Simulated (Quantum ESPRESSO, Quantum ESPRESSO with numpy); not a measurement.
# What limits the mobility in BAs, part 2 of 2

Aim: how strongly do carriers in BAs couple to the lattice, and what mobility can be expected? The cell was relaxed beforehand at this level; its volume lies 4.3 % under that of the starting entry.

Quantum ESPRESSO 7.5; DFT LDA, scalar-relativistic, plane waves, GBRV ultrasoft pseudopotentials.

So far. Step 5 (Linear response at Γ): The three lowest modes stand at up to 8 cm⁻¹ in size, where pure translations would give zero. The sum of the Born charges reaches 0.08 e in its largest component instead of zero, a small numerical miss. Step 6 (dynmat.x): The highest mode in this list at Γ, 713.2 cm⁻¹, is mostly motion of B (100 % of the kinetic energy). The infrared spectrum is led by the line at 701 cm⁻¹ (E_1 I+R), followed by 695 (A_1 I+R).

**9. Models fed with these numbers**

The masses and dielectric data now enter closed formulas: Feynman's polaron for polar coupling, and, with the potentials and the stiffness, relaxation times for acoustic, polar and impurity scattering.

This step: DFT LDA, scalar-relativistic, plane waves, GBRV ultrasoft pseudopotentials (Quantum ESPRESSO with numpy post-processing).

This step gave:

* electron hydrogenic level: 44.2 meV, effective-mass donor or acceptor, conductivity mass and static constant
* electron bohr radius: 16.7 Å
* hole hydrogenic level: 56.2 meV, effective-mass donor or acceptor, conductivity mass and static constant
* hole bohr radius: 13.1 Å
* Fröhlich estimate of the gap shift: -2 meV, zero-point, weak-coupling estimate
* Wannier exciton binding: 25.4, 24.7 meV, with eps_inf and with eps_static

Parabolic valleys; elastic rates added, polar scattering with in-scattering (Rode's ladder). Electrons at 300 K, model:

```csv
n = N_ionised (cm^-3),mobility (cm²/Vs),|S| (uV/K),conductivity (S/cm),power factor (uW/cm K²)
1.00e15,1740,1072,0.279,0.32
1.00e16,1550,884,2.49,1.95
1.00e17,1100,711,17.7,8.93
1.00e18,551,548,88.3,26.5
1.00e19,254,361,407,53.2
1.00e20,162,156,2590,63.3
```

Parabolic valleys; elastic rates added, polar scattering with in-scattering (Rode's ladder). Holes at 300 K, model:

```csv
n = N_ionised (cm^-3),mobility (cm²/Vs),|S| (uV/K),conductivity (S/cm),power factor (uW/cm K²)
1.00e15,8900,995,1.43,1.41
1.00e16,5860,820,9.39,6.32
1.00e17,2340,659,37.4,16.3
1.00e18,694,498,111,27.5
1.00e19,256,298,411,36.5
1.00e20,125,112,2000,25
```

Isotropic Froehlich model, one effective LO mode; binding, v, w, mass and radius near 0 K, while the mobility takes v and w at 300 K. Polarons, by row:

```csv
carrier,Froehlich alpha,alpha hw (meV),Feynman binding energy (meV),v,w,model mass v²/w² (band masses),radius (Å),Hellwarth mobility at 300 K (cm²/Vs)
electron,0.0125,1.09,1.09,2.95,2.95,1,199,17900
hole,0.0105,0.915,0.919,2.95,2.95,1,258,16800
```

300 K, model. The mobility by carriers; values in cm²/Vs:

```csv
carriers (cm^-3),"electron, mobility","hole, mobility"
1.0e15,1740,8900
1.0e16,1550,5860
1.0e17,1100,2340
1.0e18,551,694
1.0e19,254,256
1.0e20,162,125
```

Models at n = N_ionised = 1e16 cm^-3; no intervalley or optical deformation scattering. The electron mobility by temperature; values in cm²/Vs:

```csv
temperature (K),Hellwarth polaron,acoustic,polar optical,impurity,total
100,5.8e6,9860,4.8e7,13600,4210
150,2.9e5,5370,1.7e6,21800,3300
200,69800,3490,3.1e5,30900,2520
300,17900,1900,51800,50900,1550
400,9380,1230,19600,73000,1050
500,6400,882,10700,97000,763
700,4120,532,5290,1.5e5,468
```

Models at n = N_ionised = 1e16 cm^-3; no intervalley or optical deformation scattering. Table of hole mobility by temperature; values in cm²/Vs:

```csv
temperature (K),Hellwarth polaron,acoustic,polar optical,impurity,total
100,5.4e6,73400,4.5e7,9590,7330
150,2.7e5,40000,1.6e6,15300,8390
200,65400,26000,2.9e5,21500,7970
300,16800,14100,48600,35300,5860
400,8790,9180,18400,50500,4160
500,6000,6570,10000,66800,3080
700,3860,3970,4960,1.0e5,1950
```

Formulas: α = (e²/4πε₀ħ)(1/ε∞ − 1/ε₀)√(m/2ħω) with the density-of-states mass of one valley; Feynman's variational v and w at temperature (Ōsaka), with Hellwarth's mobility on the conductivity mass; acoustic rate ∝ D² kT g(E)/C; Brooks–Herring impurities; elastic rates added at each energy, and the polar term solved with its in-scattering on Rode's ladder of energies E ± ħω; hydrogenic level 13.6 eV · m/ε₀² on the conductivity mass. The relaxation-time rows were computed again from the same inputs, since a first pass had left out the in-scattering and read low.

The models took:

| Item | Value |
| --- | --- |
| masses from | DFT LDA, scalar-relativistic, plane waves, GBRV ultrasoft pseudopotentials  |
| coupling from | DFT LDA, scalar-relativistic, plane waves, GBRV ultrasoft pseudopotentials  |
| ε∞ | 9.628  |
| ε static | 9.751  |
| LO energy | 87.05 meV, effective (Hellwarth-Biaggio B) |
| longitudinal modulus | 360.7 GPa |
| potential reference | electrostatic potential at the nuclei  |
| electron DOS mass | 0.589 m_e, one valley and band |
| electron conductivity mass | 0.309 m_e |
| electron valleys or bands | 3  |
| electron deformation potential | 9.12 eV (0.5 at least) |
| hole DOS mass | 0.416 m_e, one valley and band |
| hole conductivity mass | 0.392 m_e |
| hole valleys or bands | 2  |
| hole deformation potential | 3.85 eV (0.5 at least) |

**10. Results**

```
electron polaron                           : α = 0.0125, binding 1.09 meV, Hellwarth mobility (polar modes) 17900 cm²/Vs at 300 K
hole polaron                               : α = 0.0105, binding 0.919 meV, Hellwarth mobility (polar modes) 16800 cm²/Vs at 300 K
electron mobility, model, 300 K, 1e17 cm⁻³ : 1100 cm²/Vs
hole mobility, model, 300 K, 1e17 cm⁻³     : 2340 cm²/Vs
electron hydrogenic level                  : 44.2 meV, effective-mass donor or acceptor, conductivity mass and static constant
electron bohr radius                       : 16.7 Å
hole hydrogenic level                      : 56.2 meV, effective-mass donor or acceptor, conductivity mass and static constant
hole bohr radius                           : 13.1 Å
Fröhlich estimate of the gap shift         : -2 meV, zero-point, weak-coupling estimate
Wannier exciton binding                    : 25.4, 24.7 meV, with eps_inf and with eps_static
```

The relaxation-time mobilities include in-scattering, computed again from the inputs after a first pass without it. Both carriers couple weakly to the polar modes (α under 1), and a band picture holds. Two models stand side by side: the polaron model dresses the carrier and counts polar modes alone, while the relaxation-time model keeps the bare mass and adds acoustic and impurity scattering, so their mobilities need not agree. Hellwarth's formula also reads low where kT is well under the phonon energy, by about 3kT/2ħω. For electrons at 300 K and 1e16 cm⁻³ the acoustic scattering limits the model's mobility. For holes at 300 K and 1e16 cm⁻³ the acoustic scattering limits the model's mobility. The masses differ strongly by direction, which one averaged mobility hides. These are closed-form models on parabolic, isotropic bands, good for trends. They leave out intervalley, optical deformation and piezoelectric scattering, so where polar coupling is weak the mobilities can be several times too high, for holes up to ten times. The order of the valleys is fragile: by their volume potentials in LDA the K valley drops below the M valley at a volume change of about -4.4 %. Semilocal functionals usually give gaps that are too small, and light masses that are too light along with them. Spin–orbit coupling is left out, which can shift and split bands of the heavier elements. Below cubic symmetry pressure strains the axes unequally, so the pressure coefficient is built from the potentials along the axes and differs from −a/B.

Measured cost of this study's runs, whether or not they are used above (LDA, BAs, 4 atoms, cutoff 40 Ry), on shared hosts:

| program | run | k-mesh | hardware | runs | wall time |
| --- | --- | --- | --- | --- | --- |
| Quantum ESPRESSO's pw.x | SCF | 9×9×4 | 4 MPI ranks of Arm Neoverse V2 | 1 | 5.1 s |
| Quantum ESPRESSO's pw.x | bands at fixed density | – | 4 MPI ranks of Arm Neoverse V2 | 1 | 17 s |
| Quantum ESPRESSO's ph.x | phonons by linear response | 9×9×4 | 4 MPI ranks of Arm Neoverse V2 | 1 | 81 s |
| Quantum ESPRESSO's dynmat.x | zone-centre modes, IR and Raman | 9×9×4 | 1 thread of Arm Neoverse V2 | 3 | 0.51 to 0.52 s each |

Each time is that of one step. Some steps read the files of earlier runs, which need not all be listed here.

[Launcher and loader lines and one remark on files are left out of these logs.]

[Logs are printed without paths, hosts, clocks, repeated set-up lines and the standing remarks that a program may print on its own settings, such as how far it seeks lower states.]

[Hosts, paths, dates, database ids (printed as entryN), source tags and the programs' standing remarks are cut or masked in the printed files.]
